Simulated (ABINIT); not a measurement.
MgTe (F-43m): how ε∞ follows the gap

The empty bands of MgTe (F-43m) are shifted up rigidly by Δ, and ε∞ is computed for each shift.

Cell: a, b, c = 4.571, 4.571, 4.571 Å (primitive vectors), 2 atoms.

Method: ABINIT 10.8.3, PBE, independent particles, k-mesh 9×9×9, Lorentzian half width 0.04 eV.

Launch of the response step: `optic optic.abi`. The series took 3.6 min in all, its band step included, on 4 threads of AMD EPYC (Zen 3), on a shared host.

```tsv
Δ (eV)	ε∞
0.00	?
0.40	5.611
0.80	5.296
1.20	5.024
1.60	4.786
2.00	4.575
```

With one effective transition at E₀ and fixed dipole strength, ε∞ − 1 = A/(E₀ + Δ), so 1/(ε∞ − 1) is linear in Δ.

Working, on the rows shown:

| x = Δ (eV) | y = 1/(ε∞ − 1) |
| --- | --- |
| 0.4 | 0.216873 |
| 0.8 | 0.232775 |
| 1.2 | 0.248509 |
| 1.6 | 0.264131 |
| 2 | 0.27972 |

Means: x̄ = 1.2, ȳ = 0.2484. Σ(x − x̄)(y − ȳ) = 0.06282, Σ(x − x̄)² = 1.6. Slope = 0.06282 / 1.6 = 0.03926; intercept = ȳ − slope · x̄ = 0.20129. Turned back into ε∞, the line misses the rows shown by at most 0.0025.

Q: What does the fit predict for the withheld row, and how well does it do?

A: At x = 0 the line gives y = 0.20129, that is 5.968. The run gave 5.979, so the extrapolation is off by 0.011, 0.8 % of the range in the table.

Refitted with all rows, the slope is 0.03942 and the intercept 0.20105. These give E₀ = intercept/slope = 5.1 eV, far above the least direct gap of 2.41 eV: most of the screening comes from transitions well over the edge. Over the first step ε∞ falls by 15 % per eV. Excitons are left out and so are local fields; PBE gaps are as a rule too small. The values come from a sum over the points of one k-mesh and carry its error, which grows as the direct gap shrinks. Spin-orbit coupling is left out.

[Logs are printed without paths, hosts, clocks, repeated set-up lines and the standing remarks that a program may print on its own settings, such as how far it seeks lower states.]
